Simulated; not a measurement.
## Optical spectrum of InBiTe3 (model structure), level by level

Aim: to see which settings the spectrum of InBiTe3 (model structure) depends on, and what each costs. The cell was made here by substitution or stacking, whether or not such a phase is known.

Program: an electronic-structure code. Level of theory: DFT, PBE, plane-wave PAW, default files, scalar-relativistic, independent-particle optical response without local fields. Results are calculated unless marked as measured.

**1. The structure**

The cell holds 5 atoms: 1 Bi, 3 Te and 1 In. Cell: a = 4.429 Å, b = 4.429 Å, c = 38.215 Å, α = 90.0°, β = 90.0°, γ = 60.0°. All Se replaced by Te in a single layer of InBiSe3. Vacuum lies along c. The height across the vacuum is the one that the program set for its solve, not the one typed.

**2. Relaxation**

The structure was built or cut out here, so it is relaxed before any spectrum is computed.

This step: DFT, PBE, plane-wave PAW, default files, scalar-relativistic, relaxation.

Input file input.yaml:

```yaml
crystal:
  lattice:
    - [4.42866597, 0.0, 0.0]
    - [2.21433299, 3.83533724, 0.0]
    - [0.0, 0.0, 22.70622217]
  atoms:
    - { symbol: Bi, position: [0.33333333, 0.33333333, 0.41654054] }
    - { symbol: Te, position: [0.0, 0.0, 0.51099628] }
    - { symbol: Te, position: [0.66666667, 0.66666667, 0.34128488] }
    - { symbol: Te, position: [0.33333333, 0.33333333, 0.65871512] }
    - { symbol: In, position: [0.66666667, 0.66666667, 0.59700665] }
  periodic: [true, true, false]
kpoints:
  mp_grid: { grid: [7, 7, 1] }
scf:
  occupations: { method: fermi_dirac, width: 0.05 }
hamiltonian:
  xc: pbe
  pseudopotentials: { kind: paw }
output:
  forces: true
  stress: true
relax:
  f_tol: 0.02
  max_steps: 50
  cell: {}
```

The run is started by

```
> dft run input.yaml --threads 4 --pin off --max-ram 8192MiB --backend cpu --events-out ev --progress --plain --runs-dir out
```

Numbers of over 12 decimals in the logs are rounded to 6 here.

Log:

```text
[...]
cell:  # Å, volume = 631.1928 Å³
    - [4.367140, -2.8466468195456154e-9, 0]
    - [2.183570, 3.782055, 0]
    - [0, 0, 38.215283]
  atoms:
    - { symbol: Bi, position: [0.333333, 0.333333, 0.248073] }
    - { symbol: Te, position: [0, 0, 0.302798] }
    - { symbol: Te, position: [0.666667, 0.666667, 0.202336] }
    - { symbol: Te, position: [0.333333, 0.333333, 0.392548] }
    - { symbol: In, position: [0.666667, 0.666667, 0.354243] }
[key lines of the parts left out:]
SCF converged after 9 iterations
Free energy (F): -38935.426013 eV
Fermi energy:    -5.073499 eV
P = ½ c Tr σ = -0.0012 N/m
```

Run time: 27 s. Hardware: 4 threads of AMD EPYC 7R43, shared host; peak memory 1.1 GiB.

With the open boundary the program solves in a cell lengthened to 38.2 Å along the normal; volumes below are of that cell.

Step by step:

```csv
step,energy less that of the first step (eV),largest force component (eV/Å),volume (Å³)
1,0.0000,0.2216,649.10
2,-0.0157,0.2518,635.34
3,-0.0259,0.0348,635.09
4,-0.0268,0.0062,632.58
5,-0.0270,0.0029,631.19
6*,-0.0261,0.0029,631.19
```

Relaxation steps marked * repeat the geometry before them on a plane-wave basis chosen anew for their cell, so energy and pressure can jump there.

The run keeps the 6 symmetry operations that it works with, so distortions that break them were not tested.

```
cell as run  before  after  change
      a (Å)   4.429  4.367  -1.4 %
      b (Å)   4.429  4.367  -1.4 %
```

The atoms that moved most (Å, along periodic axes as changes of fractional coordinates times the final cell, across vacuum about the mean position):

| atom | dx | dy | dz | length |
| --- | --- | --- | --- | --- |
| Te4 | 0.000 | 0.000 | 0.044 | 0.044 |
| Te2 | 0.000 | 0.000 | -0.031 | 0.031 |
| Bi1 | 0.000 | 0.000 | 0.022 | 0.022 |
| In5 | 0.000 | 0.000 | -0.018 | 0.018 |
| Te3 | 0.000 | 0.000 | -0.017 | 0.017 |

Final coordinates:

```xyz
5
Lattice="4.3671 0.0000 0.0000 2.1836 3.7821 0.0000 0.0000 0.0000 38.2153" Properties=species:S:1:pos:R:3
Bi    2.1836    1.2607    9.4802
Te    0.0000    0.0000   11.5715
Te    4.3671    2.5214    7.7323
Te    2.1836    1.2607   15.0013
In    4.3671    2.5214   13.5375
```

The relaxation ends with a largest force component of 0.0029 eV/Å.

**3. Spectrum**

With the density converged, the vertical transitions are summed over the zone.

This step: DFT, PBE, plane-wave PAW, default files, scalar-relativistic, independent-particle optical response without local fields.

Input file input.yaml:

```yaml
crystal:
  lattice:
    - [4.3671404055, -2.8e-09, 0.0]
    - [2.1835702052, 3.7820545316, 0.0]
    - [0.0, 0.0, 38.2152831058]
  atoms:
    - { symbol: Bi, position: [0.3333333333, 0.3333333333, 0.2480727594] }
    - { symbol: Te, position: [0.0, 0.0, 0.3027984767] }
    - { symbol: Te, position: [0.6666666667, 0.6666666667, 0.2023360252] }
    - { symbol: Te, position: [0.3333333333, 0.3333333333, 0.392547604] }
    - { symbol: In, position: [0.6666666667, 0.6666666667, 0.3542430479] }
  periodic: [true, true, false]
kpoints:
  mp_grid: { grid: [7, 7, 1] }
scf:
  occupations: { method: fixed }
hamiltonian:
  xc: pbe
  pseudopotentials: { kind: paw }
output:
  optics:
    e_range: [0, 15]
    de: 0.05
    sigma: 0.1
    nscf_kmesh: { grid: [12, 12, 1] }
    bands: { spectra_wanted_up_to: 15 }
```

Log:

```text
[...]
Crystal: 5 atoms, lattice volume = 631.193 Å³
Basis set: ecut = 420 eV, 12433 PW (Γ)
Bands: 46, of which v1, the nominal top of the filled ones, is band 38 counted from 1 (37 counted from 0)
[...]
k-points: 8 of 49 (time reversal used)
[...]
SCF 1 converged in 15 iterations: F = -38935.426073 eV  dr2 = 4.53e-12
[...]
SCF converged after 15 iterations
Free energy (F): -38935.426073 eV
[...]
Fermi energy:    -5.470696 eV
[...]
(head of the table of spectra)
# eps_inf(xx yy zz) = 6.784996 6.784996 5.087185
# eps_inf_bands = all
# eps_inf_summed_bands(xx yy zz) = 6.755315 6.755315 5.057441
# eps_inf_completed(xx yy zz) = 6.784996 6.784996 5.087185
# k_sum = mesh_cells
# eps2_relative_error = 0.0014
# eps_inf_relative_error = 0.0038
# f_sum_n_eff(xx yy zz) = 42.547394 42.547394 42.516449 of n_electrons = 76.000000
# f_sum_n_eff_momentum_only(xx yy zz) = 26.374173 26.374173 26.291656
# n_bands = 154
# n_bands_set_by = photon_energy
# valid_up_to_ev = 22.134693
# evaluated_top_ev = 60.300000
# all_electron_strengths = true
# band_completion = completed
# lanczos_steps = 6
# wanted_up_to_ev = 15.000000
# change_inside_cells = 0.0004 (estimated)
```

Elapsed: 3.4 min, on 4 threads; peak memory 2.8 GiB; 13 min of CPU time.

This step gave:

* static polarisability along x: 17.59 Å
* onset (0.5 % absorbance, or the direct gap if higher): 0.9559 eV
* strongest absorbance peak: 2.406 eV
* peak absorbance: 31.73 %
* least direct gap on the mesh: 0.9559 eV
* bands summed: 154
* spectra valid up to: 22.13 eV
* program's estimate of the k-sum error in Im epsilon: 0.14 %
* electrons in the f-sum: 42.55

The absorbance of the free sheet, E ∥ x or y has structure finer than the step of the table below, so its rows give means over 0.5 eV, whole bins alone (the curve runs from 0 to 15 eV). Peaks (eV: height): 1.50: 23.6, 2.40: 31.7, 6.60: 18.7.

The absorbance of the free sheet, E ∥ x or y by photon energy; means over each step:

| photon energy (eV) | absorbance of the free sheet, E ∥ x or y (%) |
| --- | --- |
| 0.5 | 1.8e-4 |
| 1.0 | 1.27 |
| 1.5 | 17.4 |
| 2.0 | 20.2 |
| 2.5 | 29.4 |
| 3.0 | 25.2 |
| 3.5 | 18.7 |
| 4.0 | 10.4 |
| 4.5 | 9.23 |
| 5.0 | 9.77 |
| 5.5 | 9.27 |
| 6.0 | 12.5 |
| 6.5 | 16.3 |
| 7.0 | 14.7 |
| 7.5 | 11.5 |
| 8.0 | 10.6 |
| 8.5 | 8.18 |
| 9.0 | 6.89 |
| 9.5 | 6.85 |
| 10.0 | 6.11 |
| 10.5 | 5.58 |
| 11.0 | 5.78 |
| 11.5 | 4.54 |
| 12.0 | 4.30 |
| 12.5 | 4.12 |
| 13.0 | 3.79 |
| 13.5 | 4.19 |
| 14.0 | 4.05 |
| 14.5 | 3.49 |

**4. Functional r2SCAN**

r2SCAN is a meta-GGA; through the kinetic-energy density it tends to open gaps somewhat over a GGA.

This step: DFT, r2SCAN, plane-wave PAW, default files, scalar-relativistic, independent-particle optical response without local fields.

input.yaml: that of step 3 with these lines changed.

```diff
@@ -17,3 +17,3 @@
 hamiltonian:
-  xc: pbe
+  xc: r2scan
   pseudopotentials: { kind: paw }
```

Log:

```text
[...]
Crystal: 5 atoms, lattice volume = 631.193 Å³
Basis set: ecut = 500 eV, 15841 PW (Γ), exchange–correlation on 128×128×1152 points (64 copies of the dense FFT grid, shifted against one another)
Bands: 46, of which v1, the nominal top of the filled ones, is band 38 counted from 1 (37 counted from 0)
[...]
k-points: 8 of 49 (time reversal used)
[...]
SCF 1 converged in 15 iterations: F = -39008.853689 eV  dr2 = 2.46e-12
[...]
SCF converged after 15 iterations
Free energy (F): -39008.853689 eV
[...]
Fermi energy:    -5.715045 eV
[...]
(head of the table of spectra)
# eps_inf(xx yy zz) = 5.708642 5.708642 4.523126
# eps_inf_bands = all
# eps_inf_summed_bands(xx yy zz) = 5.679451 5.679451 4.493856
# eps_inf_completed(xx yy zz) = 5.708642 5.708642 4.523126
# k_sum = mesh_cells
# eps2_relative_error = 0.0014
# eps_inf_relative_error = 0.0039
# f_sum_n_eff(xx yy zz) = 43.634302 43.634302 43.574648 of n_electrons = 76.000000
# f_sum_n_eff_momentum_only(xx yy zz) = 24.851226 24.851226 24.781475
# n_bands = 151
# n_bands_set_by = photon_energy
# valid_up_to_ev = 22.554548
# evaluated_top_ev = 61.850000
# all_electron_strengths = true
# band_completion = completed
# lanczos_steps = 6
# wanted_up_to_ev = 15.000000
# change_inside_cells = 0.0004 (estimated)
```

The job ended after 4.8 min (4 threads; peak memory 4.1 GiB).

Numbers from this step:

| Quantity | Value |
| --- | --- |
| static polarisability along x | 14.32 Å |
| onset (0.5 % absorbance, or the direct gap if higher) | 1.209 eV |
| strongest absorbance peak | 2.911 eV |
| peak absorbance | 30.29 % |
| least direct gap on the mesh | 1.209 eV |
| bands summed | 151 |
| spectra valid up to | 22.55 eV |
| electrons in the f-sum | 43.63 |

The absorbance of the free sheet has structure finer than the step of the table below, so its rows give means over 0.25 eV, whole bins alone (the curve runs from 0 to 15 eV). Peaks (eV: height): base run 1.500: 23.6, 2.400: 31.7, 6.600: 18.7; functional r2SCAN 1.700: 21.5, 2.900: 30.3, 3.850: 20.7, 7.150: 19.5.

The runs together. Absorbance of the free sheet against photon energy; means over each step:

```csv
photon energy (eV),base run (%),functional r2SCAN (%)
0.50,0,0
0.75,0.0444,0
1.00,1.23,0.0356
1.25,6.71,1.10
1.50,21.4,9.03
1.75,16.1,19.8
2.00,19.6,15.9
2.25,27.5,19.8
2.50,30.5,25.7
2.75,26.7,29.6
3.00,26.2,29.3
3.25,20.1,26.2
3.50,19.5,21.4
3.75,16.3,19.0
4.00,9.89,17.7
4.25,6.73,10.7
4.50,9.70,7.76
4.75,10.6,7.18
5.00,9.69,11.5
5.25,9.51,11.2
5.50,9.07,10.1
5.75,10.8,9.85
6.00,12.8,9.07
6.25,12.7,11.3
6.50,17.1,12.9
6.75,16.7,12.6
7.00,14.8,16.6
7.25,12.9,18.2
7.50,11.2,15.4
7.75,11.5,13.1
8.00,10.7,11.3
8.25,9.03,11.5
8.50,8.21,11.4
8.75,7.44,9.73
9.00,6.67,8.41
9.25,7.06,7.99
9.50,6.92,7.13
9.75,6.24,7.07
10.00,6.19,7.49
10.25,5.88,7.10
10.50,5.51,6.82
10.75,5.73,6.13
11.00,5.84,6.12
11.25,5.30,6.16
11.50,4.40,6.06
11.75,4.27,5.85
12.00,4.28,5.13
12.25,4.36,4.60
12.50,4.19,4.61
12.75,3.66,4.59
13.00,3.85,4.56
13.25,3.93,3.82
13.50,4.16,3.91
13.75,4.20,4.11
14.00,4.05,4.08
14.25,3.98,4.49
14.50,3.72,4.03
14.75,2.68,4.39
```

The static polarisability goes from 17.6 to 14.3 Å, the least direct gap goes from 0.956 to 1.21 eV, the onset goes from 0.956 to 1.21 eV and the strongest peak goes from 2.41 to 2.91 eV, at 1.4 times the base run's time.

**5. What came out**

```json
{
  "static polarisability along x": "17.6 Å",
  "onset (0.5 % absorbance, or the direct gap if higher)": "0.956 eV",
  "strongest absorbance peak": "2.41 eV",
  "peak absorbance": "31.7 %"
}
```

What this shows: The static polarisability moves in “functional r2SCAN” (-19 %). Lines 0.1 eV wide carry a tail of absorption under the direct gap, past the threshold already at 0.91 eV. Excitons and phonon-assisted transitions are missing, and so are local fields; PBE gaps are as a rule too small, which pulls the onset down and the polarisability up, while the missing spin-orbit coupling works the other way with such heavy atoms. In the base run ε includes the program's bounded estimate of what the bands above those summed add. Spin-orbit coupling is left out although heavy atoms are present. In the base run the cell is 38.2 Å high, and the in-plane polarisability is (ε − 1) times that height over 4π; a run in another cell uses its own height.

[Logs are printed without paths, hosts, clocks, repeated set-up lines and the standing remarks that a program may print on its own settings, such as how far it seeks lower states.]

[Hosts, paths, dates, database ids (printed as entryN), source tags and the programs' standing remarks are cut or masked in the printed files.]
